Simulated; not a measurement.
# The (100) face of fcc Al (6-atom slab): surface electronic structure

Wanted: the bands by layer, the work function or ionisation potential, and valence spectra of the (100) face of fcc Al (6-atom slab).

What experiments report for this system:
- Work function, clean Al(100): 4.41 eV (quoted literature experimental value). Quoted in “Microstructure, Corrosion and Mechanical Properties of TiC Particles/Al-5Mg Composite Fillers for Tungsten Arc Welding of 5083 Aluminum Alloy”, 2019, pmc:6766326.
- Band energy, surface-state band bottom at Gamma-bar, energy below Fermi level: 2.76 eV (angle-resolved UPS (He I); sputtered and annealed clean single-crystal surface; Band bottom from a parabolic fit to the photoemission dispersion; Table II credits the experimental values to ref. 10). Quoted in “Theoretical analysis of the electronic structure of the stable and metastable c(2x2) phases of Na on Al(001): Comparison with angle-resolved ultra-violet photoemission spectra”, 1998, arxiv:cond-mat/9808012.

Calculated with an electronic-structure code; DFT, PBEsol, plane-wave PAW, default files, scalar-relativistic.

## (1) Starting point

Symmetry: Fm-3m, No. 225, cubic system. Conventional cell: a = 4.050 Å, b = 4.050 Å, c = 4.050 Å, α = 90.00°, β = 90.00°, γ = 90.00°. Nearest to Al lie 12 Al at 2.86 Å.

## (2) The crystal that the slab is cut from

The crystal itself, as given and without relaxation, is the reference for what the surface changes.

input.yaml reads:

```yaml
crystal:
  lattice:
    - [0.0, 2.024805, 2.024805]
    - [2.024805, 0.0, 2.024805]
    - [2.024805, 2.024805, 0.0]
  atoms:
    - { symbol: Al, position: [0.0, 0.0, 0.0] }
kpoints:
  mp_grid: { grid: [16, 16, 16] }
scf:
  occupations: { method: fermi_dirac, width: 0.05 }
  n_extra_bands: 12
hamiltonian:
  xc: pbesol
  pseudopotentials: { kind: paw }
output:
  forces: true
  stress: true
  efg: { contact_densities: true }
  dos:
    projected: true
    de: 0.05
    e_range: [-30, 12]
    nscf_kmesh: { grid: [24, 24, 24] }
```

On the command line:

```bash
$ dft run input.yaml --threads 2 --pin off --max-ram 4096MiB --backend cpu --events-out ev --progress --plain --runs-dir out
```

Numbers of over 12 decimals in the logs are rounded to 6 here.

Log:

```text
scf.n_extra_bands = 12 over 2 filled bands (N_el = 3.0): the run solves 14 bands
Engine: dft, aarch64-unknown-linux-gnu
Pseudopotentials: kind: paw
Pseudopotential: Al, paw, valence charge 3, recommended cutoff 420 eV (normal), Al.paw
Functional definition: PBEsol
  exchange = pbesol_x
  correlation = pbesol_c
Crystal: 1 atoms, lattice volume = 16.603 Å³
Basis set: ecut = 420 eV, 331 PW (Γ), exchange–correlation on 40×40×40 points (8 copies of the dense FFT grid, shifted against one another)
Bands: 14, of which v1, the nominal top of the filled ones, is band 2 counted from 1 (1 counted from 0)
Symmetry: 48 space group operations
Space group: Fm-3m (ITA 225), of the structure as read, at distance tolerance 2.6e-5 Å
k-points: 145 of 4096
Non-local potential: Al, projectors of the file, l = 0: 2, l = 1: 2, l = 2: 1
PAW form: soft (Blöchl's): semilocal exchange-correlation on the pseudo side does not see the compensation charge
PAW frozen core: Al, regenerated for the run's functional, and the local potential with it (the file was generated under x = pbe(κ = 0.804, μ = 0.219515), c = pbe(β = 0.066725))
PAW one-centre angular grid: Al, 110 points (default); XC on 64 Gauss nodes
Initial density: superposition of atomic densities (neutral atoms: chi_scale 0, normalization atom), corrected by the library's trained network
Initial wavefunctions: pseudopotential atomic-orbital guess
Functional: x = pbesol(κ = 0.804, μ = 0.123457), c = pbesol(β = 0.046)
SCF iter   1: F=—  HF=-524.552233 eV  |F-HF|=—  |Δ(HF+E_count)|=         —  Δρ=7.04e-4  dr2=3.82e-5  ethr=1.77e-3  ⟨swp⟩=4.7  Hψ=11958  notcnv=0  defer=260
preconditioner: auto → none  [metal: Δε(μ)=0.104 eV  Ē_g=24.935 eV  σ=0.050 eV  W_gap=0.46  n_scr=0 (ndim 8)  ℏωp=15.8 eV  f_vac=0.000  D(μ)=0.27/eV (n_scr^D=0)]
SCF iter   2: F=—  HF=-524.552253 eV  |F-HF|=—  |Δ(HF+E_count)|=   2.01e-5  Δρ=3.41e-4  dr2=8.13e-6  ethr=1.27e-6  ⟨swp⟩=1.7  Hψ=3308  notcnv=0  defer=464
iter 3 did not close the SCF: its close was put off for the readings that it lacked (scf_convergence_deferred on its scf_iter line)
SCF iter   3: F=-524.552259 eV  HF=-524.552259 eV  |F-HF|=1.39e-8  |Δ(HF+E_count)|=   5.43e-6  Δρ=1.76e-5  dr2=4.26e-8  ethr=2.71e-7  ⟨swp⟩=1.0  Hψ=1240  notcnv=0  defer=464
iter 4 did not close the SCF: its close was put off for the readings that it lacked (scf_convergence_deferred on its scf_iter line)
SCF iter   4: F=-524.552259 eV  HF=-524.552259 eV  |F-HF|=2.40e-9  |Δ(HF+E_count)|=   7.52e-9  Δρ=5.52e-6  dr2=4.88e-9  ethr=1.42e-9  ⟨swp⟩=1.0  Hψ=1241  notcnv=0  defer=464
iter 5 did not close the SCF: its close was put off for the readings that it lacked (scf_convergence_deferred on its scf_iter line)
SCF iter   5: F=-524.552259 eV  HF=-524.552259 eV  |F-HF|=2.73e-12  |Δ(HF+E_count)|=   2.19e-9  Δρ=2.46e-7  dr2=8.79e-12  ethr=1.63e-10  ⟨swp⟩=1.2  Hψ=1266  notcnv=0  defer=464
SCF iter   6: F=-524.552259 eV  HF=-524.552259 eV  |F-HF|=0.00e0  |Δ(HF+E_count)|=  2.61e-12  Δρ=5.97e-8  dr2=5.61e-13  ethr=1.00e-12  ⟨swp⟩=5.8  Hψ=9340  notcnv=0
SCF 1 converged in 6 iterations: F = -524.552259 eV  dr2 = 5.61e-13
  greatest PAW one-centre occupation: 0.449 electrons in one spin orbital (limit 2), on the Al atom at site 0 (counted from 0), in its partial waves of l = 0
NSCF: frozen V_eff on 413 k-points
SCF converged after 6 iterations
Free energy (F): -524.552259 eV
Harris-Foulkes:  -524.552259 eV  (|F-HF|=0.00e0)
Internal energy: -524.549866 eV  (E = F + TS)
E sigma→0 (E₀):  -524.551062 eV
Entropy (-TS):   -0.002393 eV (-2.393 meV/atom)
Fermi energy:    7.856174 eV
--- Per-component energies (eV) ---
  E_band       = 10.247773
  E_kinetic    = 22.717858
  E_local      = 9.669282  (includes V_loc(G=0)·N_el)
  E_nonlocal   = 10.347792
  E_hartree    = 0.101463
  E_xc         = -39.350918
  E_vxc        = -29.091705  (∫ρ·V_xc dr)
  E_paw        = -454.691428  (= ΣΔE_a)
  E_vpaw       = -3.598378  (= ΣTr[D̂ρ^β])
  E_aug_tail   = -0.000003  (compensation charges beyond the density's cutoff)
  E_ewald      = -73.363052
  E_core_change = 0.019139  (= ΣΔE_core)
  E_smearing   = -0.002393  (= −TS)
  E_closure    = 0.000000  (closes the sum)
  Σ components = -524.552259   (vs F -524.552259, Δ=0.00e0)
--- Forces (eV/Å), atoms counted from 1 ---
  atom   1  Al    -0.00000000    -0.00000000     0.00000000
  max |Σ_I F_I| component: 9.24e-33 eV/Å
--- Stress (GPa, compression-positive) ---
       -2.031727      -0.000000      -0.000000
       -0.000000      -2.031727      -0.000000
       -0.000000       0.000000      -2.031727
  P = ⅓ Tr σ = -2.0317 GPa (-20.317 kbar)
--- PAW observables at the nuclei: V_zz in 10²¹ V/m², potentials from the cell's mean, atoms counted from 1 ---
  atom   1  Al V_zz =    -0.000000   η = 0.0000   by run symmetry: forbidden
            electrostatic potential = -1229.358300 V   contact ρ = 10045.443264 e/Å³
--- Band table (eV; the first three rows and the last of 145) ---
  k-point 0: bands = [-3.2594, 20.2993, 20.2993, 20.2993, 21.8139, 21.8139, ... 8 higher]
  k-point 1: bands = [-3.1538, 18.5564, 19.9386, 19.9386, 22.3355, 22.3355, ... 8 higher]
  k-point 2: bands = [-2.8373, 16.0716, 19.3828, 19.3828, 22.4448, 23.3119, ... 8 higher]
  k-point 144: bands = [6.9852, 6.9852, 7.9860, 8.8891, 23.5005, 23.5005, ... 8 higher]
```

Wall time 2.7 s (2 threads of Arm Neoverse V1, shared host); peak memory 0.29 GiB.

The column dr2 measures how far the density is from self-consistency, as an energy; F and HF (Harris–Foulkes) agree once it is small.

This step gave:

- free energy: -524.5523 eV
- energy at zero smearing: -524.5511 eV
- smearing term TS: 0.002393 eV
- Fermi energy: 7.856 eV
- symmetry operations: 48
- pressure: -2.032 GPa
- zero of energy: Fermi level
- share of occupied states in no projected shell: 0.0145 of the occupied states in the window
- DOS at the Fermi level: 0.397 states/eV/cell

The DOS has structure finer than the step of the table below, so its rows give means over 1 eV, whole bins alone (the curve runs from -12.6 to 11.9 eV). Peaks (eV: height): Al 3p -2.8: 0.281, 5.6: 0.423; Al 3s -3.5: 0.106, -1.0: 0.123, 0.1: 0.140.

The DOS by E, zero at the Fermi level; means over each step; values in states/eV/cell:

```csv
E (eV),total,Al 3p,Al 3s
-12,0,0,0
-11,0.0336,0.00993,0.0236
-10,0.120,0.0636,0.0562
-9,0.170,0.107,0.0620
-8,0.209,0.139,0.0686
-7,0.243,0.165,0.0768
-6,0.274,0.187,0.0851
-5,0.311,0.219,0.0900
-4,0.326,0.232,0.0909
-3,0.376,0.267,0.104
-2,0.352,0.251,0.0946
-1,0.394,0.266,0.113
0,0.399,0.255,0.121
1,0.427,0.269,0.126
2,0.448,0.274,0.131
3,0.472,0.287,0.128
4,0.499,0.307,0.119
5,0.543,0.349,0.106
6,0.580,0.396,0.0861
7,0.538,0.341,0.0653
8,0.534,0.285,0.0493
9,0.540,0.227,0.0389
10,0.566,0.175,0.0355
11,0.634,0.163,0.0335
```

This run's widths, added to any smearing of the DOS itself: Gaussian 0.6 eV, Lorentzian 0.1 eV plus 0.05 an eV of depth. Table of intensity by binding energy, zero at the Fermi level; values in % of the maximum within 13 eV:

```csv
binding energy (eV),21.2 eV,60 eV,1486.7 eV,2150 eV,8047.8 eV
-1.0,2.54,2.53,2.54,2.54,2.54
-0.5,8.00,7.84,8.02,8.04,8.08
0.0,51.5,50.6,51.6,51.7,51.9
0.5,92.6,93.2,92.5,92.4,92.3
1.0,99.6,99.6,99.6,99.6,99.6
1.5,90.1,92.0,89.7,89.5,89.1
2.0,87.2,91.0,86.5,86.0,85.2
2.5,90.6,95.3,89.8,89.2,88.2
3.0,92.2,95.5,91.6,91.2,90.5
3.5,89.0,90.1,88.8,88.7,88.4
4.0,81.9,84.1,81.4,81.2,80.7
4.5,78.3,81.5,77.7,77.4,76.7
5.0,78.4,79.2,78.2,78.1,77.9
5.5,75.7,74.8,75.9,76.0,76.2
6.0,72.4,70.8,72.7,72.9,73.2
6.5,68.7,66.8,69.0,69.3,69.7
7.0,64.8,62.6,65.2,65.5,65.9
7.5,60.8,58.3,61.3,61.6,62.2
8.0,56.9,53.7,57.5,57.9,58.6
8.5,53.0,49.0,53.8,54.3,55.1
9.0,49.1,43.9,50.1,50.7,51.8
9.5,44.9,38.3,46.1,47.0,48.3
10.0,39.7,31.7,41.2,42.2,43.9
10.5,31.6,23.3,33.1,34.1,35.8
11.0,18.5,13.0,19.5,20.1,21.3
11.5,-,5.68,8.14,8.39,8.82
12.0,-,3.00,3.99,4.09,4.26
12.5,-,2.00,2.53,2.59,2.68
```

The spectra weight each projected shell by its atomic cross section (Dirac–Hartree–Slater) and angular factor, for linear light with the analyser at 10° from the polarisation. Broadening, on top of any smearing of the DOS itself: a Gaussian of 0.6 eV and a Lorentzian of 0.1 eV plus 0.05 times the binding energy (full widths), Fermi edge at 20 K. Curves are cut 10 eV under the photon energy, above any shell that the free atom's threshold puts out of reach, or at the lower edge of the window: 11.2 eV at 21.2 eV, 12.6 eV at 60 eV, 12.6 eV at 1486.7 eV, 12.6 eV at 2150 eV and 12.6 eV at 8047.8 eV. Dipole terms alone, which is rough above 3 keV; no background, satellites or final-state effects.

How the area divides among the shells (%):

```csv
shell,21.2 eV,60 eV,1486.7 eV,2150 eV,8047.8 eV
Al 3s,79.2,42.2,85.9,90.4,97.8
Al 3p,20.8,57.8,14.1,9.6,2.2
```

Cross sections used, in Mb an electron:

```csv
shell,21.2 eV,60 eV,1486.7 eV,2150 eV,8047.8 eV
Al 3s,0.15,0.11,3.5e-4,1.4e-4,4.3e-6
Al 3p,0.070,0.084,4.0e-5,1.2e-5,1.0e-7
```

At the Fermi level the DOS is 0.40 states/eV a cell, and on the broadened curves Al 3p holds 63 % of the total there.

## (3) Relaxation

System of this step: Al. The cell holds 6 atoms: 6 Al. Its edges and angles: a = 2.864 Å, b = 4.050 Å, c = 24.124 Å, α = 90.0°, β = 90.0°, γ = 135.0°. It derives from Al. How the cell was made: stoichiometric; both faces alike. Regions: L1, 1 atom (1 Al); L2, 1 atom (1 Al); L3, 1 atom (1 Al); mid, 1 atom (1 Al); rest, 2 atoms (2 Al). Vacuum lies along c.

Levels and vacuum steps follow bond lengths, so the atoms are relaxed first. 2 atoms are held to stand for the bulk.

input.yaml reads:

```yaml
crystal:
  lattice:
    - [2.8635066922, 0.0, 0.0]
    - [-2.8635066922, 2.8635066922, 0.0]
    - [0.0, 0.0, 24.124025]
  atoms:
    - { symbol: Al, position: [1.0, 1.0, 0.709832833] }
    - { symbol: Al, position: [1.0, 0.5, 0.6258997] }
    - { symbol: Al, position: [1.0, 1.0, 0.541966567] }
    - { symbol: Al, position: [1.0, 0.5, 0.458033433] }
    - { symbol: Al, position: [1.0, 1.0, 0.3741003] }
    - { symbol: Al, position: [1.0, 0.5, 0.290167167] }
kpoints:
  mp_grid: { grid: [14, 14, 1] }
scf:
  occupations: { method: fermi_dirac, width: 0.05 }
  n_extra_bands: 8
hamiltonian:
  xc: pbesol
  pseudopotentials: { kind: paw }
output:
  forces: true
  write_potential: true
  volumetric_format: []
relax:
  f_tol: 0.03
  max_steps: 45
  constraints: [{ sites: [2, 3] }]
```

Log:

```text
[...]
Crystal: 6 atoms, lattice volume = 197.809 Å³
Basis set: ecut = 420 eV, 3877 PW (Γ), exchange–correlation on 40×60×324 points (8 copies of the dense FFT grid, shifted against one another)
Bands: 17, of which v1, the nominal top of the filled ones, is band 9 counted from 1 (8 counted from 0)
Symmetry: 16 space group operations
[...]
k-points: 36 of 196
[...]
SCF iter   1: F=—  HF=-3146.147073 eV  |F-HF|=—  |Δ(HF+E_count)|=         —  Δρ=1.16e-3  dr2=2.39e-2  ethr=1.77e-3  ⟨swp⟩=9.3  Hψ=4604  notcnv=0  defer=11
[...]
SCF iter   6: F=-3146.146175 eV  HF=-3146.146175 eV  |F-HF|=1.83e-9  |Δ(HF+E_count)|=   2.24e-8  Δρ=8.36e-7  dr2=6.26e-9  ethr=9.90e-10  ⟨swp⟩=8.2  Hψ=3797  notcnv=0
SCF 1 converged in 6 iterations: F = -3146.146175 eV  dr2 = 6.26e-9
[...]
relax step   1: F+E_penalty+E_count = -3146.14617502 eV  Δ(F+E_penalty+E_count) = +0.000e0 eV  max|allowed force component| = 7.058e-2 eV/Å  Δτ_max = 0.0000 Å  (6 SCF iters, dr2 threshold 2.25e-5 eV, accepted)
[...]
iter 1 solved again at ethr=1.93e-4 eV; its pass at ethr=3.10e-3 eV (dr2=3.48e-2 eV) is discarded
[...]
SCF iter   6: F=-3146.148421 eV  HF=-3146.148421 eV  |F-HF|=4.31e-8  |Δ(HF+E_count)|=   1.29e-7  Δρ=2.25e-6  dr2=8.23e-8  ethr=5.56e-10  ⟨swp⟩=8.8  Hψ=3883  notcnv=0
SCF 2 converged in 6 iterations: F = -3146.148421 eV  dr2 = 8.23e-8
[...]
relax step   2: F+E_penalty+E_count = -3146.14842119 eV  Δ(F+E_penalty+E_count) = -2.246e-3 eV  max|allowed force component| = 1.438e-2 eV/Å  Δτ_max = 0.0331 Å  (6 SCF iters, accepted)
NSCF: frozen V_eff on 36 k-points
the band table was solved once a step of the walk had ended and its energy, with any forces and stress, was formed, with the checks that follow a solve (6395 applications of the Hamiltonian). They found nothing against the state; the energy, forces and stress were not computed again (output.eigenvalues in the input reference)
WARN: The output density's exchange-correlation potential varies sharply where the density is thin. Do not read a vacuum level from v_tot or v_xc, or from such a field of the output density. On a cell that repeats whose density bears no net charge and no dipole along the vacuum's axis use v_es (v_loc + v_h of the components); under efield.dipole_correction with no amplitude use v_es + v_field, which holds any externa [...]
SCF converged after 6 iterations
Free energy (F): -3146.148421 eV
[...]
Internal energy: -3146.121010 eV  (E = F + TS)
E sigma→0 (E₀):  -3146.134716 eV
Entropy (-TS):   -0.027411 eV (-4.569 meV/atom)
Fermi energy:    1.834686 eV
[...]
--- Forces (eV/Å), atoms counted from 1 ---
  atom   1  Al    -0.00000000     0.00000000    -0.01151128
  atom   2  Al    -0.00000000     0.00000000     0.01438136
  atom   3  Al     0.00000000     0.00000000    -0.10997779
  atom   4  Al    -0.00000000     0.00000000     0.10997779
  atom   5  Al     0.00000000     0.00000000    -0.01438136
  atom   6  Al     0.00000000     0.00000000     0.01151128
  max |Σ_I F_I| component: 1.73e-17 eV/Å
--- Band table (eV; the first three rows and the last of 36) ---
  k-point 0: bands = [... 5 lower, -1.8231, -0.2897, 2.5393, 4.5481, 5.8679, 6.1648, 7.2477, 7.5486, ... 4 higher]
  k-point 1: bands = [... 5 lower, -1.7343, -0.2046, 2.6229, 4.6298, 5.5440, 5.9610, 6.1192, 6.2881, ... 4 higher]
  k-point 2: bands = [... 5 lower, -1.4685, 0.0501, 2.8376, 3.6245, 4.1342, 4.9423, 5.2361, 6.2363, ... 4 higher]
  k-point 35: bands = [... 5 lower, 0.4112, 0.7773, 0.7773, 1.0421, 1.0421, 2.1004, 2.1004, 2.2305, ... 4 higher]
--- Relaxed structure (2 steps of the walk, 2 accepted, 0 SCFs on fresh bases) ---
  F+E_penalty+E_count = -3146.14842119 eV   max|allowed force component| = 1.438e-2 eV/Å
  atoms:
    - { symbol: Al, position: [1.000000, 1.000000, 0.708521] }
    - { symbol: Al, position: [1.000000, 0.500000, 0.624526] }
    - { symbol: Al, position: [1.000000, 1.000000, 0.541967] }
    - { symbol: Al, position: [1.000000, 0.500000, 0.458033] }
    - { symbol: Al, position: [1.000000, 1.000000, 0.375474] }
    - { symbol: Al, position: [1.000000, 0.500000, 0.291479] }
```

The job ended after 8.1 s (2 threads; peak memory 0.47 GiB).

Step by step:

```csv
step,energy less that of the first step (eV),largest force component (eV/Å)
1,0.0000,0.0706
2,-0.0022,0.0144
```

The run keeps the 16 symmetry operations that it works with, so distortions that break them were not tested.

The atoms that moved most (Å):

```csv
atom,dx,dy,dz,length
Al5,0.000,0.000,0.033,0.033
Al2,0.000,0.000,-0.033,0.033
Al6,0.000,0.000,0.032,0.032
Al1,0.000,0.000,-0.032,0.032
```

The relaxed structure:

```xyz
6
Lattice="2.8635 0.0000 0.0000 -2.8635 2.8635 0.0000 0.0000 0.0000 24.1240" Properties=species:S:1:pos:R:3
Al    0.0000    2.8635   17.0924
Al    1.4318    1.4318   15.0661
Al    0.0000    2.8635   13.0744
Al    1.4318    1.4318   11.0496
Al    0.0000    2.8635    9.0579
Al    1.4318    1.4318    7.0316
```

This step gave:

```yaml
free_energy: -3146.1484 eV
energy_at_zero_smearing: -3146.1347 eV
smearing_term_ts: 0.02741 eV
fermi_energy: 1.835 eV
symmetry_operations: 16
work_function_upper_face: 4.319 eV
work_function_lower_face: 4.319 eV
```

The relaxation ends 0.4 meV an atom lower, with a largest force component of 0.014 eV/Å on the free atoms.

[end of part 1 of 3]

[Logs are printed without paths, hosts, clocks, repeated set-up lines and the standing remarks that a program may print on its own settings, such as how far it seeks lower states.]

[Hosts, paths, dates, database ids (printed as entryN), source tags and the programs' standing remarks are cut or masked in the printed files.]

[Maps of the electrostatic potential energy from the program leave out the sawtooth potential of an applied field or a dipole correction, so their vacuum need not be flat; work functions include it.]
